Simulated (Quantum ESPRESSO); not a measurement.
# CuF2: which magnetic order is lowest

Does CuF2 prefer parallel or opposed moments, or none?

Main program and level: Quantum ESPRESSO 7.5; PBE; plane waves with GBRV 1.5 PBE potentials, no spin-orbit coupling.

Report form: the programs' logs are mostly left out.

### Step 1. The starting structure

Symmetry: P2_1/c, No. 14, monoclinic system. Conventional cell: a = 3.320 Å, b = 4.540 Å, c = 5.343 Å, α = 90.00°, β = 121.44°, γ = 90.00°. Nearest to Cu lie 6 F at 1.91 to 2.31 Å. Nearest to F lie 3 Cu at 1.91 to 2.31 Å. Farther neighbours and most contacts between anions are not listed.

The cell comes from the Crystallography Open Database.

### Step 2. Run 1, typed as ferro ++

The signs are those of the starting moments on the seeded atoms, the atoms that are given a moment.

ASE passes magmoms on as starting_magnetization. pw.x reads values of 1 or more as Bohr magnetons; where all are smaller, it reads them as fractions of the valence charge.

pw.py reads:

```python
from ase import Atoms
from ase.calculators.espresso import Espresso, EspressoProfile

atoms = Atoms(['Cu', 'Cu', 'F', 'F', 'F', 'F'],
    cell=[[3.32, 0.0, 0.0],
         [0.0, 4.54, 0.0],
         [-2.7868683, 0.0, 4.55893305]],
    scaled_positions=[[0.0, 0.0, 0.0],
         [0.0, 0.5, 0.5],
         [0.256, 0.3, 0.3],
         [0.744, 0.8, 0.2],
         [0.744, 0.7, 0.7],
         [0.256, 0.2, 0.8]],
    pbc=True,
    magmoms=[1.0, 1.0, 0.0, 0.0, 0.0, 0.0])
input_data = {
    'control': {'calculation': 'scf', 'prefix': 'pwscf', 'outdir': './tmp', 'disk_io': 'nowf'},
    'system': {'ecutwfc': 40.0, 'ecutrho': 280.0, 'nbnd': 45, 'occupations': 'smearing', 'smearing': 'fd', 'degauss': 0.00734986, 'nspin': 2},
    'electrons': {'conv_thr': 1.2e-08, 'electron_maxstep': 150, 'mixing_beta': 0.3},
}
atoms.calc = Espresso(
    profile=EspressoProfile(command='mpirun -n 4 pw.x -nk 4', pseudo_dir='pseudo'),
    pseudopotentials={'Cu': 'cu_pbe_v1.2.uspp.F.UPF', 'F': 'f_pbe_v1.4.uspp.F.UPF'},
    input_data=input_data,
    kpts=(8, 8, 8),
    koffset=(0, 0, 0))
atoms.get_potential_energy()
energy = atoms.calc.results['free_energy']
print(f'free energy: {energy:.6f} eV')
print('site moments (muB):', atoms.get_magnetic_moments().round(3))
```

espresso.pwi reads:

```
&CONTROL
   calculation      = 'scf'
   outdir           = './tmp'
   prefix           = 'pwscf'
   disk_io          = 'nowf'
   pseudo_dir       = 'pseudo'
/
&SYSTEM
   nbnd             = 45
   ecutwfc          = 40.0
   ecutrho          = 280.0
   occupations      = 'smearing'
   degauss          = 0.00734986
   smearing         = 'fd'
   nspin            = 2
   starting_magnetization(1) = 1.0
   starting_magnetization(2) = 0.0
   ntyp             = 2
   nat              = 6
   ibrav            = 0
/
&ELECTRONS
   electron_maxstep = 150
   conv_thr         = 1.2e-08
   mixing_beta      = 0.3
/
&IONS
/
&CELL
/
&FCP
/
&RISM
/
ATOMIC_SPECIES
Cu  63.546 cu_pbe_v1.2.uspp.F.UPF
F  18.998403163 f_pbe_v1.4.uspp.F.UPF

K_POINTS automatic
8 8 8  0 0 0

CELL_PARAMETERS angstrom
3.32000000000000 0.00000000000000 0.00000000000000
0.00000000000000 4.54000000000000 0.00000000000000
-2.78686830000000 0.00000000000000 4.55893305000000

ATOMIC_POSITIONS angstrom
Cu  0.0000000000 0.0000000000 0.0000000000  
Cu  -1.3934341500 2.2700000000 2.2794665250  
F  0.0138595100 1.3620000000 1.3676799150  
F  1.9127063400 3.6320000000 0.9117866100  
F  0.5192721900 3.1780000000 3.1912531350  
F  -1.3795746400 0.9080000000 3.6471464400
```

On the command line:

```sh
$ OMP_NUM_THREADS=1 python3 pw.py > pw.log
```

Elapsed: 2.2 min, on 4 MPI ranks of Arm Neoverse V2, shared host; peak memory 0.92 GiB; 8.9 min of CPU time.

Spin moment in the atom's sphere by atom:

| atom | spin moment in the atom's sphere (μB) |
| --- | --- |
| Cu1 | 0.648 |
| Cu2 | 0.648 |
| F3 | 0.112 |
| F4 | 0.112 |
| F5 | 0.112 |
| F6 | 0.112 |

Numbers from this step:

```
smearing term TS       : 0.07179 eV
magnetization          : 1.752 μB
absolute magnetization : 1.828 μB
final state            : ferromagnetic
```

### Step 3. Run 2 (antiferro +−)

Edit pw.py of step 2 so:

```diff
@@ -14,6 +14,6 @@
     pbc=True,
-    magmoms=[1.0, 1.0, 0.0, 0.0, 0.0, 0.0])
+    magmoms=[1.0, -1.0, 0.0, 0.0, 0.0, 0.0])
 input_data = {
     'control': {'calculation': 'scf', 'prefix': 'pwscf', 'outdir': './tmp', 'disk_io': 'nowf'},
-    'system': {'ecutwfc': 40.0, 'ecutrho': 280.0, 'nbnd': 45, 'occupations': 'smearing', 'smearing': 'fd', 'degauss': 0.00734986, 'nspin': 2},
+    'system': {'ecutwfc': 40.0, 'ecutrho': 280.0, 'nbnd': 44, 'occupations': 'smearing', 'smearing': 'fd', 'degauss': 0.00734986, 'nspin': 2},
     'electrons': {'conv_thr': 1.2e-08, 'electron_maxstep': 150, 'mixing_beta': 0.3},
```

On the command line:

```sh
$ OMP_NUM_THREADS=1 python3 pw.py > pw.log
```

It took 3.2 min on 4 MPI ranks; peak memory 1.2 GiB.

Spin moment in the atom's sphere by atom:

| atom | spin moment in the atom's sphere (μB) |
| --- | --- |
| Cu1 | 0.588 |
| Cu2 | -0.587 |
| F3 | -0.001 |
| F4 | 0.001 |
| F5 | -0.001 |
| F6 | 0.001 |

This step gave:

```yaml
smearing_term_ts: 0.04663 eV
magnetization: 0 μB
absolute_magnetization: 1.518 μB
final_state: antiferromagnetic
```

### Step 4. Start 3: no spin polarisation

Edit pw.py of step 3 so:

```diff
@@ -13,7 +13,6 @@
          [0.256, 0.2, 0.8]],
-    pbc=True,
-    magmoms=[1.0, -1.0, 0.0, 0.0, 0.0, 0.0])
+    pbc=True)
 input_data = {
     'control': {'calculation': 'scf', 'prefix': 'pwscf', 'outdir': './tmp', 'disk_io': 'nowf'},
-    'system': {'ecutwfc': 40.0, 'ecutrho': 280.0, 'nbnd': 44, 'occupations': 'smearing', 'smearing': 'fd', 'degauss': 0.00734986, 'nspin': 2},
+    'system': {'ecutwfc': 40.0, 'ecutrho': 280.0, 'nbnd': 44, 'occupations': 'smearing', 'smearing': 'fd', 'degauss': 0.00734986},
     'electrons': {'conv_thr': 1.2e-08, 'electron_maxstep': 150, 'mixing_beta': 0.3},
@@ -29,2 +28 @@
 print(f'free energy: {energy:.6f} eV')
-print('site moments (muB):', atoms.get_magnetic_moments().round(3))
```

On the command line:

```sh
$ OMP_NUM_THREADS=1 python3 pw.py > pw.log
```

Run time: 56 s. Hardware: 4 MPI ranks; peak memory 0.65 GiB.

This step gave:

* smearing term TS: 0.1377 eV
* final state: non-magnetic (no spin polarisation)

### Step 5. An input with a fault

One input was spoiled on purpose, to see how the program answers.

pw.in reads:

```
&CONTROL
  calculation = 'scf'
  prefix = 'pwscf'
  outdir = './tmp'
  pseudo_dir = './pseudo'
  disk_io = 'nowf'
/
&SYSTEM
  ibrav = 0
  nat = 6
  ntyp = 2
  ecutwfc = 40
  ecutrho = 280
  nbnd = 45
  occupations = 'smearing'
  smearing = 'fd'
  degauss = 0.00734986
  nspin = 2
  tot_magnetization = 400
  starting_magnetization(1) = 0.0526
  starting_magnetization(2) = 0
/
&ELECTRONS
  conv_thr = 1.2d-08
  electron_maxstep = 100
  mixing_beta = 0.3
/
ATOMIC_SPECIES
Cu     63.5460 cu_pbe_v1.2.uspp.F.UPF
F      18.9984 f_pbe_v1.4.uspp.F.UPF
CELL_PARAMETERS angstrom
   3.3200000000    0.0000000000    0.0000000000
   0.0000000000    4.5400000000    0.0000000000
  -2.7868682953    0.0000000000    4.5589330534
ATOMIC_POSITIONS crystal
Cu      0.0000000000    0.0000000000    0.0000000000
Cu      0.0000000000    0.5000000000    0.5000000000
F       0.2560000000    0.3000000000    0.3000000000
F       0.7440000000    0.8000000000    0.2000000000
F       0.7440000000    0.7000000000    0.7000000000
F       0.2560000000    0.2000000000    0.8000000000
K_POINTS automatic
8 8 8 0 0 0
```

On the command line:

```sh
$ OMP_NUM_THREADS=1 mpirun -n 4 pw.x -nk 4 -in pw.in > pw.out
```

The job ended after 0.59 s (4 MPI ranks; peak memory 0.05 GiB).

The program refused the input before any cycle.

The program's message: “setup (1): too few spin up bands”

The fault put into the input: tot_magnetization larger than the electron count.

### Step 6. Ranking

An order is kept where moments of 0.15 μB or more survive with the typed signs; meshes match where a doubled cell samples the same k points as the first cell.

Orders:

| start | final state | typed order kept | energy over the lowest (meV a seeded atom) | largest site moment (μB) | net moment (μB a cell of the first run) | mesh matched | CPU time (s) |
| --- | --- | --- | --- | --- | --- | --- | --- |
| ferro ++ | ferromagnetic | yes | 24.21 | 0.6485 | 1.752 | yes | 532.8 |
| antiferro +- | antiferromagnetic | yes | 0 | 0.5875 | 0 | yes | 771.9 |
| no spin polarisation | non-magnetic | - | 57.28 | 0 | 0 | yes | 223.7 |

### Step 7. What came out

```yaml
lowest_state_found: antiferromagnetic (from antiferro +-)
largest_site_moment: 0.587 μB
next_state_with_moments: ferromagnetic, 24.2 meV a seeded atom higher
state_without_moments: 57.3 meV a seeded atom higher
```

**Reading.** The smearing terms TS of the orders run from 23 to 36 meV a seeded atom, so the differences would change at a smaller width: an order with a larger TS is lowered more by the smearing. This is the lowest of 3 collinear or spinless starts, no proof of the ground state. Energies are free energies at an electronic temperature of 1160 K, which lowers moments and differences where the moments are itinerant. No Hubbard term acts here. In such compounds local and semilocal functionals without one often delocalise the d electrons, and can shrink or lose moments and miss the size, sign and order of the couplings. The smearing term is large for its width, so states at the Fermi level are partly filled: at this level the cell is a metal or has a gap of a few widths at most. By charge balance Cu is d9; such ions mostly distort their surroundings (Jahn–Teller), and their compounds are mostly insulators, which a run without U in an unrelaxed cell can miss.

[Logs and program files are shortened in this print: banners, set-up blocks, solver, clock and traceback lines can be left out without a mark of their own.]

[Logs are printed without paths, hosts, clocks, repeated set-up lines and the standing remarks that a program may print on its own settings, such as how far it seeks lower states.]

[Hosts, paths, dates, database ids (printed as entryN), source tags and the programs' standing remarks are cut or masked in the printed files.]

[Where a cell is said to come from a database of computed structures, the database is the Materials Project.]
